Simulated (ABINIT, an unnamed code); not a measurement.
# Quasiparticle gap of GeAs (P-1) in ABINIT

How does a plane-wave GW calculation on GeAs (P-1) run from the first input to the gap?

Program: ABINIT 10.8.3. Level of theory: LDA and many-body steps on it, plane waves. Results are calculated unless marked as measured.

### 1. Set-up

The cell holds 12 atoms: 6 Ge and 6 As. Its edges and angles: a = 3.788 Å, b = 8.468 Å, c = 9.823 Å, α = 75.1°, β = 90.0°, γ = 77.1°.

Coordinates:

```cif
data_structure
_symmetry_space_group_name_H-M 'P-1'
_symmetry_Int_Tables_number 2
_cell_length_a 3.7876
_cell_length_b 8.4685
_cell_length_c 9.8231
_cell_angle_alpha 75.128
_cell_angle_beta 89.974
_cell_angle_gamma 77.118
_cell_volume 296.32
loop_
_atom_site_label
_atom_site_type_symbol
_atom_site_symmetry_multiplicity
_atom_site_Wyckoff_symbol
_atom_site_fract_x
_atom_site_fract_y
_atom_site_fract_z
_atom_site_occupancy
Ge1 Ge 2 i 0.26012 0.47968 0.20910 1
Ge2 Ge 2 i 0.36822 0.26157 0.08083 1
Ge3 Ge 2 i 0.93181 0.13502 0.40941 1
As1 As 2 i 0.66232 0.67574 0.17752 1
As2 As 2 i 0.96077 0.07493 0.17438 1
As3 As 2 i 0.34634 0.30657 0.45300 1
```

The cell and positions are those that the Materials Project relaxed with its own functionals (PBE, PBE+U or r2SCAN), kept fixed.

### 2. Ground state

This step: ABINIT 10.8.3; DFT, LDA, plane waves, norm-conserving pseudopotentials.

The ground-state density comes first.

The input, run.abi:

```
acell 3*1.0 Angstrom
rprim 
  3.787645495100 0.000000000000 -0.000000000000
  1.887995809900 8.255330225300 -0.000000000000
  0.004395107100 2.585359064700 9.476720367000
ntypat 2
znucl 32 33
natom 12
typat 1 1 1 1 1 1 2 2 2 2 2 2
xred 
  0.260120580000 0.479682530000 0.209101050000
  0.739879420000 0.520317470000 0.790898950000
  0.368224670000 0.261565110000 0.080830180000
  0.631775330000 0.738434890000 0.919169820000
  0.931813580000 0.135015620000 0.409409910000
  0.068186420000 0.864984380000 0.590590090000
  0.662321930000 0.675741020000 0.177518430000
  0.337678070000 0.324258980000 0.822481570000
  0.960767890000 0.074929880000 0.174375210000
  0.039232110000 0.925070120000 0.825624790000
  0.346341840000 0.306570800000 0.453004340000
  0.653658160000 0.693429200000 0.546995660000
pp_dirpath "pseudos"
pseudos "Ge.upf, As.upf"
ecut 56
ngkpt 4 2 2
nshiftk 1
shiftk 0 0 0
kptopt 1
chksymbreak 0
nband 145
occopt 1
tolvrs 1e-08
nstep 60
prtwf 0
optforces 0
optstress 0
indata_prefix "in"
outdata_prefix "out"
tmpdata_prefix "tmp"
```

On the command line:

```console
OMP_NUM_THREADS=1 mpirun -n 4 abinit run.abi > log
```

Numbers of over 12 decimals in the logs are rounded to 6 here.

The log of the run:

```text
.Version 10.8.3 of ABINIT. v10.8.2 released Aug 2026.

 Symmetries : space group P-1 (#  2); Bravais aP (primitive triclinic)
================================================================================
 Values of the parameters that define the memory need of the present run
     intxc =       0    ionmov =       0      iscf =       7    lmnmax =       6
     lnmax =       6     mgfft =     128  mpssoang =       3    mqgrid =    6033
     natom =      12  nloc_mem =       1    nspden =       1   nspinor =       1
    nsppol =       1      nsym =       2    n1xccc =    2501    ntypat =       2
    occopt =       1   xclevel =       1
-    mband =         145        mffmem =           1         mkmem =           3
       mpw =       40035          nfft =      691200          nkpt =          12
================================================================================
  Rough estimation (10% accuracy) of disk space for files :
================================================================================

--------------------------------------------------------------------------------
------------- Echo of variables that govern the present computation ------------
--------------------------------------------------------------------------------
 -outvars: echo values of preprocessed input variables --------
            acell      1.8897261259E+00  1.8897261259E+00  1.8897261259E+00 Bohr

      chksymbreak           0
             ecut      5.60000000E+01 Hartree
-          fftalg         312

              ixc       -1012
              kpt      0.00000000E+00  0.00000000E+00  0.00000000E+00
                       2.50000000E-01  0.00000000E+00  0.00000000E+00
                       5.00000000E-01  0.00000000E+00  0.00000000E+00
                       0.00000000E+00  5.00000000E-01  0.00000000E+00
                       2.50000000E-01  5.00000000E-01  0.00000000E+00
                       5.00000000E-01  5.00000000E-01  0.00000000E+00
                       0.00000000E+00  0.00000000E+00  5.00000000E-01
                       2.50000000E-01  0.00000000E+00  5.00000000E-01
                       5.00000000E-01  0.00000000E+00  5.00000000E-01
                       0.00000000E+00  5.00000000E-01  5.00000000E-01
                       2.50000000E-01  5.00000000E-01  5.00000000E-01
[...]
kptrlatt        4    0    0      0    2    0      0    0    2
          kptrlen      2.86304506E+01
P           mkmem           3
            natom          12
            nband         145
            ngfft          50     108     128
             nkpt          12
            nstep          60
             nsym           2
           ntypat           2
              occ      2.000000  2.000000  2.000000  2.000000  2.000000  2.000000
                       2.000000  2.000000  2.000000  2.000000  2.000000  2.000000
                       2.000000  2.000000  2.000000  2.000000  2.000000  2.000000
                       2.000000  2.000000  2.000000  2.000000  2.000000  2.000000
                       2.000000  2.000000  2.000000  2.000000  2.000000  2.000000
                       2.000000  2.000000  2.000000  2.000000  2.000000  2.000000
                       2.000000  2.000000  2.000000  2.000000  2.000000  2.000000
                       2.000000  2.000000  2.000000  2.000000  2.000000  2.000000
                       2.000000  2.000000  2.000000  2.000000  2.000000  2.000000
   [... 14 further rows ...]
                       0.000000  0.000000  0.000000  0.000000  0.000000  0.000000
                       0.000000
        optforces           0
        optstress           0
            prtwf           0
            rprim      3.7876454951E+00  0.0000000000E+00 -0.0000000000E+00
[...]
spgroup           2

           tolvrs      1.00000000E-08

             xred      2.6012058000E-01  4.7968253000E-01  2.0910105000E-01
[...]
znucl       32.00000   33.00000

================================================================================

 chkinp: Checking input parameters for consistency.

================================================================================
== DATASET  1 ==================================================================
-   mpi_nproc: 4, omp_nthreads: 1 (-1 if OMP is not activated)

--- !DatasetInfo
iteration_state: {dtset: 1, }
dimensions: {natom: 12, nkpt: 12, mband: 145, nsppol: 1, nspinor: 1, nspden: 1, mpw: 40035, }
cutoff_energies: {ecut:  56.0, pawecutdg:  -1.0, }
electrons: {nelect:   2.70000000E+02, charge:   0.00000000E+00, occopt:   1.00000000E+00, tsmear:   1.00000000E-02, }

 Real(R)+Recip(G) space primitive vectors, cartesian coordinates (Bohr,Bohr^-1):
 R(1)=  7.1576126  0.0000000  0.0000000  G(1)=  0.1397114 -0.0319520  0.0086521
 R(2)=  3.5677950 15.6003132  0.0000000  G(2)=  0.0000000  0.0641013 -0.0174876
 R(3)=  0.0083055  4.8856206 17.9084061  G(3)=  0.0000000  0.0000000  0.0558397
 Unit cell volume ucvol=  1.9996705E+03 bohr^3
 Angles (23,13,12)=  7.51275206E+01  8.99743643E+01  7.71179860E+01 degrees

 getcut: wavevector=  0.0000  0.0000  0.0000  ngfft=  50 108 128
         ecut(hartree)=     56.000   => boxcut(ratio)=   2.00364

--- Pseudopotential description ------------------------------------------------
- Ge Generated using ONCVPSP code by D. R. Hamann
[...]
ETOT  8  -3526.6372337199    -2.552E-02 1.411E-03 8.959E+00
 ETOT  9  -3526.6378046704    -5.710E-04 4.700E-04 3.437E-01
 ETOT 10  -3526.6378296592    -2.499E-05 3.563E-04 6.543E-03
 ETOT 11  -3526.6378298715    -2.123E-07 2.055E-04 1.977E-04
 ETOT 12  -3526.6378298996    -2.814E-08 2.767E-04 1.382E-05
 ETOT 13  -3526.6378299002    -6.285E-10 1.250E-04 1.685E-06
 ETOT 14  -3526.6378299002     1.501E-11 1.656E-04 2.993E-07
 ETOT 15  -3526.6378299001     1.514E-10 6.435E-05 1.406E-08
 ETOT 16  -3526.6378299001    -7.594E-11 8.287E-05 4.615E-09

 At SCF step   16       vres2   =  4.61E-09 < tolvrs=  1.00E-08 =>converged.

--- !ResultsGS
iteration_state: {dtset: 1, }
comment   : Summary of ground state results
lattice_vectors:
- [  7.1576126,   0.0000000,  -0.0000000, ]
- [  3.5677950,  15.6003132,  -0.0000000, ]
- [  0.0083055,   4.8856206,  17.9084061, ]
lattice_lengths: [   7.15761,   16.00309,   18.56288, ]
lattice_angles: [ 75.128,  89.974,  77.118, ] # degrees, (23, 13, 12)
lattice_volume:   1.9996705E+03
convergence: {deltae: -7.594E-11, res2:  4.615E-09, residm:  8.287E-05, diffor:  0.000E+00, }
etotal    :  -3.52663783E+03
entropy   :   0.00000000E+00
fermie    :   1.84898850E-01
cartesian_stress_tensor: null
pressure_GPa: null
xred      :
- [  2.6012E-01,   4.7968E-01,   2.0910E-01, Ge]
- [  7.3988E-01,   5.2032E-01,   7.9090E-01, Ge]
- [  3.6822E-01,   2.6157E-01,   8.0830E-02, Ge]
- [  6.3178E-01,   7.3843E-01,   9.1917E-01, Ge]
- [  9.3181E-01,   1.3502E-01,   4.0941E-01, Ge]
- [  6.8186E-02,   8.6498E-01,   5.9059E-01, Ge]
- [  6.6232E-01,   6.7574E-01,   1.7752E-01, As]
- [  3.3768E-01,   3.2426E-01,   8.2248E-01, As]
- [  9.6077E-01,   7.4930E-02,   1.7438E-01, As]
- [  3.9232E-02,   9.2507E-01,   8.2562E-01, As]
- [  3.4634E-01,   3.0657E-01,   4.5300E-01, As]
- [  6.5366E-01,   6.9343E-01,   5.4700E-01, As]
cartesian_forces: null
force_length_stats: {min: null, max: null, mean: null, }

 Integrated electronic density in atomic spheres:
 ------------------------------------------------
 Atom  Sphere_radius  Integrated_density
[...]
================================================================================

 ----iterations are completed or convergence reached----

 Mean square residual over all n,k,spin=   80.365E-09; max=  82.873E-06
 reduced coordinates (array xred) for   12 atoms
[...]
0.337678070000      0.324258980000      0.822481570000
       0.960767890000      0.074929880000      0.174375210000
       0.039232110000      0.925070120000      0.825624790000
       0.346341840000      0.306570800000      0.453004340000
       0.653658160000      0.693429200000      0.546995660000
 rms dE/dt=  0.0000E+00; max dE/dt=  0.0000E+00; dE/dt below (all hartree)
    1       0.000000000000      0.000000000000      0.000000000000
    2       0.000000000000      0.000000000000      0.000000000000
    3       0.000000000000      0.000000000000      0.000000000000
    4       0.000000000000      0.000000000000      0.000000000000
    5       0.000000000000      0.000000000000      0.000000000000
    6       0.000000000000      0.000000000000      0.000000000000
    7       0.000000000000      0.000000000000      0.000000000000
    8       0.000000000000      0.000000000000      0.000000000000
    9       0.000000000000      0.000000000000      0.000000000000
   10       0.000000000000      0.000000000000      0.000000000000
[...]
cartesian coordinates (angstrom) at end:
[...]
8      1.894819     4.803275     7.794428
    9      3.781282     1.069393     1.652505
   10      1.898755     9.771296     7.824215
   11      1.892615     3.702022     4.292995
   12      3.787421     7.138667     5.183725
 length scales=  1.889726125908  1.889726125908  1.889726125908 bohr
              =  1.000000000000  1.000000000000  1.000000000000 angstroms
 prteigrs : about to open file out_EIG
 Fermi (or HOMO) energy (hartree) =   0.18490   Average Vxc (hartree)=  -0.36976
 Eigenvalues (hartree) for nkpt=  12  k points:
 kpt#   1, nband=145, wtk=  0.06250, kpt=  0.0000  0.0000  0.0000 (reduced coord)
  -6.58457   -6.58457   -6.58089   -6.58089   -6.58087   -6.58087   -5.80212   -5.80212
  -5.80210   -5.80210   -5.80075   -5.80073   -4.52462   -4.52462   -4.52417   -4.52417
  -4.52275   -4.52275   -4.52071   -4.52071   -4.52055   -4.52055   -4.52051   -4.52051
  -4.52042   -4.52042   -4.51938   -4.51938   -4.51918   -4.51918   -3.87846   -3.87846
  -3.87829   -3.87829   -3.87808   -3.87808   -3.87797   -3.87797   -3.87794   -3.87794
  -3.87769   -3.87769   -3.87699   -3.87697   -3.87671   -3.87669   -3.87651   -3.87624
  -1.12636   -1.12636   -1.12620   -1.12620   -1.12477   -1.12477   -1.12446   -1.12446
  -1.12395   -1.12395   -1.12240   -1.12238   -1.12228   -1.12227   -1.12217   -1.12217
  -1.12216   -1.12216   -1.12109   -1.12108   -1.12106   -1.12106   -1.12089   -1.12088
  -1.12087   -1.12087   -1.12056   -1.12056   -1.12032   -1.12031   -0.72997   -0.72981
[...]
-0.72186   -0.72172   -0.72150   -0.72012   -0.31143   -0.28252   -0.27057   -0.26060
  -0.24320   -0.23044   -0.13044   -0.12922   -0.09452   -0.06318   -0.03107    0.00234
   0.04649    0.06508    0.08170    0.08669    0.09040    0.09934    0.10504    0.11410
   0.12842    0.12875    0.13603    0.13882    0.14158    0.14303    0.14842    0.21507
   0.23005    0.25050    0.25325    0.26074    0.26564    0.28600    0.28719    0.29298
   0.31583
 prteigrs : prtvol=0 or 1, do not print more k-points.

--- !EnergyTerms
iteration_state     : {dtset: 1, }
comment             : Components of total free energy in Hartree
kinetic             :  1.61741036363584E+03
hartree             :  1.59669781397145E+03
xc                  : -3.48438351390120E+02
Ewald energy        : -1.43484316052240E+03
psp_core            :  3.83541295193981E+01
local_psp           : -4.10852806401137E+03
non_local_psp       : -8.87290561102947E+02
total_energy        : -3.52663782990015E+03
total_energy_eV     : -9.59647041391011E+04
band_energy         : -5.63180756427608E+02

== END DATASET(S) ==============================================================
================================================================================

 -outvars: echo values of variables after computation  --------
           etotal     -3.5266378299E+03
            nband         145
             nkpt          12
          spgroup           2
 [... the other variables as echoed above ...]

 Calculation completed.
```

Elapsed: 20 min, on 4 MPI ranks of Arm Neoverse V2, shared host; peak memory 1.8 GiB; 79 min of CPU time.

This step gave:

```yaml
total_energy: -95964.7041 eV
gap: 0.4536 eV
k_of_the_valence_top: 0, 0.5, 0.5
k_of_the_conduction_bottom: 0, 0.5, 0.5
least_direct_gap: 0.4536 eV
```

The gap is direct, at (0.000, 0.500, 0.500).

### 3. Empty states on the mesh, 4×1×1 mesh, 327 bands

The sums over transitions need many empty states on a uniform mesh; this step solves for them.

Edit run.abi of step 2 so:

```diff
@@ -25,3 +25,3 @@
 ecut 56
-ngkpt 4 2 2
+ngkpt 4 1 1
 nshiftk 1
@@ -30,9 +30,10 @@
 chksymbreak 0
-nband 145
-occopt 1
-tolvrs 1e-08
+iscf -2
+irdden 1
+istwfk *1
+nband 327
+nbdbuf 28
+tolwfr 1e-09
 nstep 60
-prtwf 0
-optforces 0
-optstress 0
+prtvol 0
 indata_prefix "in"
```

On the command line:

```console
OMP_NUM_THREADS=1 mpirun -n 3 abinit run.abi > log
```

The log of the run:

```text
.Version 10.8.3 of ABINIT. v10.8.2 released Aug 2026.

 Symmetries : space group P-1 (#  2); Bravais aP (primitive triclinic)
[... echo of the input left out ...]
== DATASET  1 ==================================================================
-   mpi_nproc: 3, omp_nthreads: 1 (-1 if OMP is not activated)

--- !DatasetInfo
iteration_state: {dtset: 1, }
dimensions: {natom: 12, nkpt: 3, mband: 327, nsppol: 1, nspinor: 1, nspden: 1, mpw: 40054, }
cutoff_energies: {ecut:  56.0, pawecutdg:  -1.0, }
electrons: {nelect:   2.70000000E+02, charge:   0.00000000E+00, occopt:   1.00000000E+00, tsmear:   1.00000000E-02, }

 Real(R)+Recip(G) space primitive vectors, cartesian coordinates (Bohr,Bohr^-1):
 R(1)=  7.1576126  0.0000000  0.0000000  G(1)=  0.1397114 -0.0319520  0.0086521
 R(2)=  3.5677950 15.6003132  0.0000000  G(2)=  0.0000000  0.0641013 -0.0174876
 R(3)=  0.0083055  4.8856206 17.9084061  G(3)=  0.0000000  0.0000000  0.0558397
 Unit cell volume ucvol=  1.9996705E+03 bohr^3
 Angles (23,13,12)=  7.51275206E+01  8.99743643E+01  7.71179860E+01 degrees

 getcut: wavevector=  0.0000  0.0000  0.0000  ngfft=  50 108 128
         ecut(hartree)=     56.000   => boxcut(ratio)=   2.00364

--- Pseudopotential description ------------------------------------------------
- Ge Generated using ONCVPSP code by D. R. Hamann
- 32.00000  22.00000  201201                  znucl, zion, pspdat
12 -1012 2 -1 1524                            pspcod,pspxc,lmax,lloc,mmax
     nproj     2     2     2
  pspatm : epsatm=   22.63792625
         --- l  ekb(1:nproj) -->
             0    4.429320   -1.757666
             1   -6.573850   -1.733216
             2  -11.359188   -4.036445
 pspatm: atomic psp has been read  and splines computed

- As Generated using ONCVPSP code by D. R. Hamann
- 33.00000  23.00000  180309                  znucl, zion, pspdat
12 -1012 2 -1 1326                            pspcod,pspxc,lmax,lloc,mmax
     nproj     2     2     2
  pspatm : epsatm=   24.70505022
         --- l  ekb(1:nproj) -->
[...]
pspatm: atomic psp has been read  and splines computed

--------------------------------------------------------------------------------

================================================================================
 prteigrs : about to open file out_EIG
 Non-SCF case, kpt    1 (  0.00000  0.00000  0.00000), residuals and eigenvalues=
  4.37E-10  5.69E-10  4.15E-10  4.96E-10  5.21E-10  4.95E-10  6.62E-10  6.86E-10
  6.23E-10  5.67E-10  4.85E-10  6.31E-10  1.59E-10  1.68E-10  1.56E-10  1.59E-10
  1.63E-10  2.06E-10  1.59E-10  1.88E-10  1.80E-10  1.66E-10  1.55E-10  1.51E-10
[...]
1.92E-05  2.67E-05  9.25E-05  3.17E-04  1.52E-04  1.88E-04  6.41E-04
 -6.5846E+00 -6.5846E+00 -6.5809E+00 -6.5809E+00 -6.5809E+00 -6.5809E+00
 -5.8021E+00 -5.8021E+00 -5.8021E+00 -5.8021E+00 -5.8008E+00 -5.8007E+00
 -4.5246E+00 -4.5246E+00 -4.5242E+00 -4.5242E+00 -4.5227E+00 -4.5227E+00
[...]
1.5065E+00  1.5113E+00  1.5178E+00  1.5207E+00  1.5208E+00  1.5332E+00
  1.5377E+00  1.5420E+00  1.5456E+00  1.5473E+00  1.5617E+00  1.5637E+00
[...]
prteigrs : prtvol=0 or 1, do not print more k-points.

--- !ResultsGS
iteration_state: {dtset: 1, }
comment   : Summary of ground state results
lattice_vectors:
- [  7.1576126,   0.0000000,  -0.0000000, ]
- [  3.5677950,  15.6003132,  -0.0000000, ]
- [  0.0083055,   4.8856206,  17.9084061, ]
lattice_lengths: [   7.15761,   16.00309,   18.56288, ]
lattice_angles: [ 75.128,  89.974,  77.118, ] # degrees, (23, 13, 12)
lattice_volume:   1.9996705E+03
convergence: {deltae:  0.000E+00, res2:  0.000E+00, residm:  9.997E-10, diffor:  0.000E+00, }
etotal    :  -3.52663783E+03
entropy   :   0.00000000E+00
fermie    :   1.84898850E-01
cartesian_stress_tensor: null
pressure_GPa: null
xred      :
- [  2.6012E-01,   4.7968E-01,   2.0910E-01, Ge]
- [  7.3988E-01,   5.2032E-01,   7.9090E-01, Ge]
- [  3.6822E-01,   2.6157E-01,   8.0830E-02, Ge]
- [  6.3178E-01,   7.3843E-01,   9.1917E-01, Ge]
- [  9.3181E-01,   1.3502E-01,   4.0941E-01, Ge]
- [  6.8186E-02,   8.6498E-01,   5.9059E-01, Ge]
- [  6.6232E-01,   6.7574E-01,   1.7752E-01, As]
- [  3.3768E-01,   3.2426E-01,   8.2248E-01, As]
- [  9.6077E-01,   7.4930E-02,   1.7438E-01, As]
- [  3.9232E-02,   9.2507E-01,   8.2562E-01, As]
- [  3.4634E-01,   3.0657E-01,   4.5300E-01, As]
- [  6.5366E-01,   6.9343E-01,   5.4700E-01, As]
cartesian_forces: null
force_length_stats: {min: null, max: null, mean: null, }

 Integrated electronic density in atomic spheres:
 ------------------------------------------------
 Atom  Sphere_radius  Integrated_density
[...]
================================================================================

 ----iterations are completed or convergence reached----

 Mean square residual over all n,k,spin=   44.780E-11; max=  99.973E-11
 reduced coordinates (array xred) for   12 atoms
[...]
0.346341840000      0.306570800000      0.453004340000
       0.653658160000      0.693429200000      0.546995660000

 cartesian coordinates (angstrom) at end:
    1      1.891802     4.500539     1.981592
    2      3.788234     6.340150     7.495128
    3      1.888894     2.368281     0.766005
[...]
11      1.892615     3.702022     4.292995
   12      3.787421     7.138667     5.183725
 length scales=  1.889726125908  1.889726125908  1.889726125908 bohr
              =  1.000000000000  1.000000000000  1.000000000000 angstroms
 prteigrs : about to open file out_EIG
 Eigenvalues (hartree) for nkpt=   3  k points:
 kpt#   1, nband=327, wtk=  0.25000, kpt=  0.0000  0.0000  0.0000 (reduced coord)
[...]
1.46195    1.46383    1.46515    1.47317    1.48429    1.49840    1.50172    1.50497
   1.50648    1.51129    1.51776    1.52067    1.52082    1.53317    1.53766    1.54197
   1.54557    1.54727    1.56166    1.56368    1.56551    1.56686    1.57494
 prteigrs : prtvol=0 or 1, do not print more k-points.

== END DATASET(S) ==============================================================
================================================================================

 -outvars: echo values of variables after computation  --------
            nband         327
             nkpt           3
          spgroup           2
 [... the other variables as echoed above ...]

 Calculation completed.
```

The job ended after 11 min (3 MPI ranks; peak memory 1.2 GiB).

This step gave:

* gap: 1.795 eV
* k of the valence top: 0.25, 0, 0
* k of the conduction bottom: 0, 0, 0
* least direct gap: 1.814 eV
* k points computed: 3
* lowest point of the top converged band, above the valence top: 33.61 eV

On this mesh the gap is 1.795 eV. The earlier step found 0.454 eV, so this mesh misses an edge.

(Part 1 of 2 ends here.)

[Paths, hosts, dates, memory and timing lines, banners, echoed tables and standing remarks are left out of the program output.]

[Logs are printed without paths, hosts, clocks, repeated set-up lines and the standing remarks that a program may print on its own settings, such as how far it seeks lower states.]

[Runs of the session that timed out or met a known fault of the program may be left out.]

[Hosts, paths, dates, database ids (printed as entryN), source tags and the programs' standing remarks are cut or masked in the printed files.]

[G0W0 gaps are taken among the corrected bands and points alone; a level outside them can change the order at an edge.]

[Where the unnamed code stands beside ABINIT at settings called matched, ABINIT's density can come from a denser mesh and the files from another edition; pairs whose starting gaps differed by over 0.03 eV were left out, so agreement reads better than it is.]
